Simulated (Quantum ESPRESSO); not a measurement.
# Simulated XPS, UPS and emission spectra of RbNO3, part 6 of 16

What would valence photoemission of RbNO3 look like, and what sets its shape?

Quantum ESPRESSO 7.5; DFT, PBEsol, plane waves, ultrasoft GBRV pseudopotentials, scalar-relativistic (the session's first sound run).

So far. Step 5 (The base run: bands): The path shows a direct gap of 3.02 eV (valence top at T, conduction bottom at T). Step 6 (With spin–orbit coupling: self-consistent run): The run ends at a pressure of -1.89 GPa, with forces up to 0.58 eV/Å.

## (7) With spin–orbit coupling: levels for the DOS

Level of this step: DFT, PBEsol, plane waves, norm-conserving PseudoDojo pseudopotentials, with spin-orbit coupling (Quantum ESPRESSO).

The levels for the density of states are solved on the fixed potential, without another SCF cycle.

nscf.in

```
&control
  calculation = 'nscf'
  prefix = 'pes'
  outdir = './tmp'
  pseudo_dir = './pp'
  verbosity = 'high'
/
&system
  ibrav = 0
  nat = 5
  ntyp = 3
  ecutwfc = 84.0
  ecutrho = 336.0
  occupations = 'smearing'
  nbnd = 60
  smearing = 'fd'
  degauss = 0.00147
  noncolin = .true.
  lspinorb = .true.
/
&electrons
  conv_thr = 3e-08
  mixing_beta = 0.5
  electron_maxstep = 120
  diago_full_acc = .true.
/
ATOMIC_SPECIES
Rb 85.4678 Rb.upf
O 15.9990 O.upf
N 14.0070 N.upf
CELL_PARAMETERS angstrom
 2.819723648 1.627968207 3.460266345
 -2.819723648 1.627968207 3.460266345
 0.000000000 -3.255936414 3.460266345
ATOMIC_POSITIONS crystal
Rb 0.505086000 0.505086000 0.505086000
O 0.095100000 0.095100000 0.705558000
O 0.705558000 0.095100000 0.095100000
O 0.095100000 0.705558000 0.095100000
N 0.966257000 0.966257000 0.966257000
K_POINTS automatic
10 10 10 0 0 0
```

Run with:

```sh
OMP_NUM_THREADS=1 mpirun -n 4 pw.x -nk 4 -in nscf.in > nscf.out
```

Output:

```text
[banner, memory and clock lines left out]
Program PWSCF v.7.5 starts

          URL

     Atomic positions and unit cell read from directory:
     ./tmp/pes.save/

     Message from routine setup:
     using ibrav=0 with symmetry is DISCOURAGED, use correct ibrav instead

     G-vector sticks info

     bravais-lattice index     =            0
     lattice parameter (alat)  =       8.9786  a.u.
     unit-cell volume          =     643.1464 (a.u.)^3
     number of atoms/cell      =            5
     number of atomic types    =            3
     number of electrons       =        32.00
     number of Kohn-Sham states=           60
     kinetic-energy cutoff     =      84.0000  Ry
     charge density cutoff     =     336.0000  Ry
     Exchange-correlation= PBESOL
                           (   1   4  10   8   0   0   0)
     Non magnetic calculation with spin-orbit

     celldm(1)=   8.978599  celldm(2)=   0.000000  celldm(3)=   0.000000
     celldm(4)=   0.000000  celldm(5)=   0.000000  celldm(6)=   0.000000

     crystal axes: (cart. coord. in units of alat)
               a(1) = (   0.593467   0.342639   0.728282 )
               a(2) = (  -0.593467   0.342639   0.728282 )
               a(3) = (   0.000000  -0.685277   0.728282 )

     reciprocal axes: (cart. coord. in units 2 pi/alat)
               b(1) = (  0.842506  0.486421  0.457698 )
               b(2) = ( -0.842506  0.486421  0.457698 )
               b(3) = (  0.000000 -0.972842  0.457698 )

     PseudoPot. # 1 for Rb read from file:
     ./pp/Rb.upf
     Pseudo is Norm-conserving + core correction, Zval =  9.0
     Generated using ONCVPSP code by D. R. Hamann
     Using radial grid of 2280 points, 10 beta functions with:
                l(1) =   0
                l(2) =   0
                l(3) =   1
                l(4) =   1
                l(5) =   1
                l(6) =   1
                l(7) =   2
                l(8) =   2
                l(9) =   2
               l(10) =   2

     PseudoPot. # 2 for O  read from file:
     ./pp/O.upf
     Pseudo is Norm-conserving + core correction, Zval =  6.0
     Generated using ONCVPSP code by D. R. Hamann
     Using radial grid of  936 points,  8 beta functions with:
                l(1) =   0
                l(2) =   0
                l(3) =   1
                l(4) =   1
                l(5) =   1
                l(6) =   1
                l(7) =   2
                l(8) =   2

     PseudoPot. # 3 for N  read from file:
     ./pp/N.upf
     Pseudo is Norm-conserving + core correction, Zval =  5.0
     Generated using ONCVPSP code by D. R. Hamann
     Using radial grid of 1070 points,  6 beta functions with:
                l(1) =   0
                l(2) =   0
                l(3) =   1
                l(4) =   1
                l(5) =   1
                l(6) =   1

     atomic species   valence    mass     pseudopotential
     Rb                9.00    85.46780     Rb( 1.00)
     O                 6.00    15.99900     O ( 1.00)
     N                 5.00    14.00700     N ( 1.00)

      6 Sym. Ops. (no inversion) found

                                    s                        frac. trans.

      isym =  1     identity

 cryst.   s( 1) = (     1          0          0      )
                  (     0          1          0      )
                  (     0          0          1      )

 cart.    s( 1) = (  1.0000000 -0.0000000  0.0000000 )
                  (  0.0000000  1.0000000  0.0000000 )
                  (  0.0000000  0.0000000  1.0000000 )

      isym =  2     120 deg rotation - cryst. axis [0,0,1]

 cryst.   s( 2) = (     0          1          0      )
                  (     0          0          1      )
                  (     1          0          0      )

 cart.    s( 2) = ( -0.5000000 -0.8660254  0.0000000 )
                  (  0.8660254 -0.5000000  0.0000000 )
                  (  0.0000000 -0.0000000  1.0000000 )

      isym =  3     120 deg rotation - cryst. axis [0,0,-1]

 cryst.   s( 3) = (     0          0          1      )
                  (     1          0          0      )
                  (     0          1          0      )

 cart.    s( 3) = ( -0.5000000  0.8660254 -0.0000000 )
                  ( -0.8660254 -0.5000000  0.0000000 )
                  ( -0.0000000  0.0000000  1.0000000 )

      isym =  4     inv. 180 deg rotation - cart. axis [1,0,0]

 cryst.   s( 4) = (     0          1          0      )
                  (     1          0          0      )
                  (     0          0          1      )

 cart.    s( 4) = ( -1.0000000 -0.0000000  0.0000000 )
                  ( -0.0000000  1.0000000  0.0000000 )
                  ( -0.0000000  0.0000000  1.0000000 )

      isym =  5     inv. 180 deg rotation - cryst. axis [0,1,0]

 cryst.   s( 5) = (     1          0          0      )
                  (     0          0          1      )
                  (     0          1          0      )

 cart.    s( 5) = (  0.5000000  0.8660254 -0.0000000 )
                  (  0.8660254 -0.5000000  0.0000000 )
                  (  0.0000000  0.0000000  1.0000000 )

      isym =  6     inv. 180 deg rotation - cryst. axis [1,1,0]

 cryst.   s( 6) = (     0          0          1      )
                  (     0          1          0      )
                  (     1          0          0      )

 cart.    s( 6) = (  0.5000000 -0.8660254  0.0000000 )
                  ( -0.8660254 -0.5000000  0.0000000 )
                  ( -0.0000000 -0.0000000  1.0000000 )

   Cartesian axes

     site n.     atom                  positions (alat units)
         1        Rb     tau(   1) = (   0.0000000  -0.0000000   1.1035358  )
         2        O      tau(   2) = (   0.0000000  -0.4183329   0.6523648  )
         3        O      tau(   3) = (   0.3622869   0.2091664   0.6523648  )
         4        O      tau(   4) = (  -0.3622869   0.2091664   0.6523648  )
         5        N      tau(   5) = (   0.0000000  -0.0000000   2.1111240  )

   Crystallographic axes

     site n.     atom                  positions (cryst. coord.)
         1        Rb     tau(   1) = (  0.5050860  0.5050860  0.5050860  )
         2        O      tau(   2) = (  0.0951000  0.0951000  0.7055580  )
         3        O      tau(   3) = (  0.7055580  0.0951000  0.0951000  )
         4        O      tau(   4) = (  0.0951000  0.7055580  0.0951000  )
         5        N      tau(   5) = (  0.9662570  0.9662570  0.9662570  )

     number of k points=   116  Fermi-Dirac smearing, width (Ry)=  0.0015
                       cart. coord. in units 2pi/alat
        k(    1) = (   0.0000000   0.0000000   0.0000000), wk =   0.0010000
        k(    2) = (   0.0000000  -0.0972842   0.0457698), wk =   0.0060000
[...]
0.0000   0.0000   0.0000   0.0000

          k =-0.0843-0.0486 0.0915 (  8354 PWs)   bands (ev):

[...]
15.4851  15.4917  16.1914  16.1980

     occupation numbers
[...]
0.0000   0.0000   0.0000   0.0000

          k =-0.0843-0.1459 0.1373 (  8357 PWs)   bands (ev):

[...]
15.3691  15.3853  16.0758  16.0821

     occupation numbers
[...]
0.0000   0.0000   0.0000   0.0000

          k =-0.0843-0.2432 0.1831 (  8362 PWs)   bands (ev):

[...]
occupation numbers
[...]
k =-0.0843-0.3405 0.2288 (  8357 PWs)   bands (ev):

[...]
occupation numbers
[...]
k =-0.0843 0.5351-0.1831 (  8352 PWs)   bands (ev):

[...]
occupation numbers
[...]
k =-0.0843 0.4378-0.1373 (  8344 PWs)   bands (ev):

[...]
occupation numbers
[...]
k =-0.0843 0.3405-0.0915 (  8334 PWs)   bands (ev):

[...]
occupation numbers
[...]
k =-0.0843 0.2432-0.0458 (  8340 PWs)   bands (ev):

[...]
occupation numbers
[...]
k =-0.0843 0.1459 0.0000 (  8363 PWs)   bands (ev):

[...]
occupation numbers
[...]
k =-0.1685-0.0973 0.1831 (  8367 PWs)   bands (ev):

[...]
occupation numbers
[...]
k =-0.1685-0.1946 0.2288 (  8360 PWs)   bands (ev):

[...]
k =-0.1685-0.2919 0.2746 (  8359 PWs)   bands (ev):

[...]
k =-0.1685 0.5837-0.1373 (  8360 PWs)   bands (ev):

[...]
k =-0.1685 0.4864-0.0915 (  8351 PWs)   bands (ev):

[...]
k =-0.1685 0.3891-0.0458 (  8352 PWs)   bands (ev):

[...]
k =-0.1685 0.2919 0.0000 (  8333 PWs)   bands (ev):

[...]
k =-0.2528-0.1459 0.2746 (  8369 PWs)   bands (ev):

[...]
k =-0.2528-0.2432 0.3204 (  8372 PWs)   bands (ev):

[...]
k =-0.2528 0.6323-0.0915 (  8358 PWs)   bands (ev):

[...]
k =-0.2528 0.5351-0.0458 (  8355 PWs)   bands (ev):

[...]
k =-0.2528 0.4378-0.0000 (  8348 PWs)   bands (ev):

[...]
k =-0.3370-0.1946 0.3662 (  8365 PWs)   bands (ev):

[...]
k =-0.3370 0.6810-0.0458 (  8352 PWs)   bands (ev):

[...]
k =-0.3370 0.5837-0.0000 (  8356 PWs)   bands (ev):

[...]
k = 0.4213 0.2432-0.4577 (  8358 PWs)   bands (ev):

[...]
k =-0.0000 0.0000 0.1373 (  8374 PWs)   bands (ev):

[...]
k =-0.0000-0.0973 0.1831 (  8367 PWs)   bands (ev):

[...]
k =-0.0000-0.1946 0.2288 (  8354 PWs)   bands (ev):

[...]
k =-0.0000-0.2919 0.2746 (  8368 PWs)   bands (ev):

[...]
k =-0.0000 0.5837-0.1373 (  8350 PWs)   bands (ev):

[...]
k =-0.0000 0.4864-0.0915 (  8338 PWs)   bands (ev):

[...]
k =-0.0000 0.3891-0.0458 (  8343 PWs)   bands (ev):

[...]
k =-0.0000 0.2919 0.0000 (  8350 PWs)   bands (ev):

[...]
k =-0.0000 0.1946 0.0458 (  8357 PWs)   bands (ev):

[...]
k =-0.0843-0.0486 0.2288 (  8371 PWs)   bands (ev):

[...]
k =-0.0843-0.1459 0.2746 (  8366 PWs)   bands (ev):

[...]
k =-0.0843-0.2432 0.3204 (  8376 PWs)   bands (ev):

[...]
k =-0.0843 0.6323-0.0915 (  8367 PWs)   bands (ev):

[...]
k =-0.0843 0.5351-0.0458 (  8351 PWs)   bands (ev):

[...]
k =-0.0843 0.4378-0.0000 (  8349 PWs)   bands (ev):

[...]
k =-0.0843 0.3405 0.0458 (  8342 PWs)   bands (ev):

[...]
k =-0.0843 0.2432 0.0915 (  8342 PWs)   bands (ev):

[...]
k =-0.1685-0.0973 0.3204 (  8379 PWs)   bands (ev):

[...]
k =-0.1685-0.1946 0.3662 (  8384 PWs)   bands (ev):

[...]
k =-0.1685 0.6810-0.0458 (  8377 PWs)   bands (ev):

[...]
k =-0.1685 0.5837-0.0000 (  8359 PWs)   bands (ev):

[...]
k =-0.1685 0.4864 0.0458 (  8350 PWs)   bands (ev):

[...]
k =-0.1685 0.3891 0.0915 (  8343 PWs)   bands (ev):

[...]
k =-0.1685 0.2919 0.1373 (  8339 PWs)   bands (ev):

[...]
k =-0.2528-0.1459 0.4119 (  8386 PWs)   bands (ev):

[...]
k =-0.2528 0.7296 0.0000 (  8368 PWs)   bands (ev):

[...]
k =-0.2528 0.6323 0.0458 (  8361 PWs)   bands (ev):

[...]
k =-0.2528 0.5351 0.0915 (  8362 PWs)   bands (ev):

[...]
k =-0.2528 0.4378 0.1373 (  8345 PWs)   bands (ev):

[...]
k =-0.2528 0.3405 0.1831 (  8348 PWs)   bands (ev):

[...]
k = 0.5055 0.2919-0.4119 (  8357 PWs)   bands (ev):

[...]
k = 0.5055 0.1946-0.3662 (  8358 PWs)   bands (ev):

[...]
k = 0.5055 0.0973-0.3204 (  8359 PWs)   bands (ev):

[...]
k = 0.5055-0.0000-0.2746 (  8354 PWs)   bands (ev):

[...]
k = 0.5055-0.0973-0.2288 (  8358 PWs)   bands (ev):

[...]
k = 0.4213 0.2432-0.3204 (  8367 PWs)   bands (ev):

[...]
occupation numbers
[...]
k = 0.4213 0.1459-0.2746 (  8355 PWs)   bands (ev):

[...]
occupation numbers
[...]
k = 0.4213 0.0486-0.2288 (  8355 PWs)   bands (ev):

[...]
occupation numbers
[...]
k = 0.3370 0.1946-0.2288 (  8350 PWs)   bands (ev):

[...]
occupation numbers
[...]
0.0000   0.0000   0.0000   0.0000

          k = 0.3370 0.0973-0.1831 (  8354 PWs)   bands (ev):

[...]
15.3245  15.3286  16.0821  16.1161

     occupation numbers
[...]
0.0000   0.0000   0.0000   0.0000

          k = 0.2528 0.1459-0.1373 (  8356 PWs)   bands (ev):

[...]
15.1115  15.1211  16.3410  16.3604

     occupation numbers
[...]
0.0000   0.0000   0.0000   0.0000

          k =-0.0000 0.0000 0.2746 (  8362 PWs)   bands (ev):

[...]
15.5678  15.5693  15.9758  15.9758

     occupation numbers
[...]
0.0000   0.0000   0.0000   0.0000

          k =-0.0000-0.0973 0.3204 (  8357 PWs)   bands (ev):

[...]
10.1451  10.1486  11.3373  11.3458  11.5478  11.5502  11.6399  11.6410
    13.6022  13.6033  14.0601  14.0643  14.2360  14.2403  15.1744  15.2086
    15.3454  15.3553  15.7675  15.7770

     occupation numbers
     1.0000   1.0000   1.0000   1.0000   1.0000   1.0000   1.0000   1.0000
     1.0000   1.0000   1.0000   1.0000   1.0000   1.0000   1.0000   1.0000
     1.0000   1.0000   1.0000   1.0000   1.0000   1.0000   1.0000   1.0000
     1.0000   1.0000   1.0000   1.0000   1.0000   1.0000   1.0000   1.0000
     0.0000   0.0000   0.0000   0.0000   0.0000   0.0000   0.0000   0.0000
     0.0000   0.0000   0.0000   0.0000   0.0000   0.0000   0.0000   0.0000
     0.0000   0.0000   0.0000   0.0000   0.0000   0.0000   0
```

Wall time 7.9 min (4 MPI ranks of Arm Neoverse V1, shared host).

Numbers from this step:

```yaml
fermi_energy: 4.002 eV
```

(Part 6 of 16 ends here.)

[Logs are printed without paths, hosts, clocks, repeated set-up lines and the standing remarks that a program may print on its own settings, such as how far it seeks lower states.]

[Hosts, paths, dates, database ids (printed as entryN), source tags and the programs' standing remarks are cut or masked in the printed files.]

[Maps of the electrostatic potential energy from the unnamed code leave out the sawtooth potential of an applied field or a dipole correction, so their vacuum need not be flat; work functions include it.]

[Peak lists hold at most the 14 tallest peaks of each spectrum; further lines can be left out.]
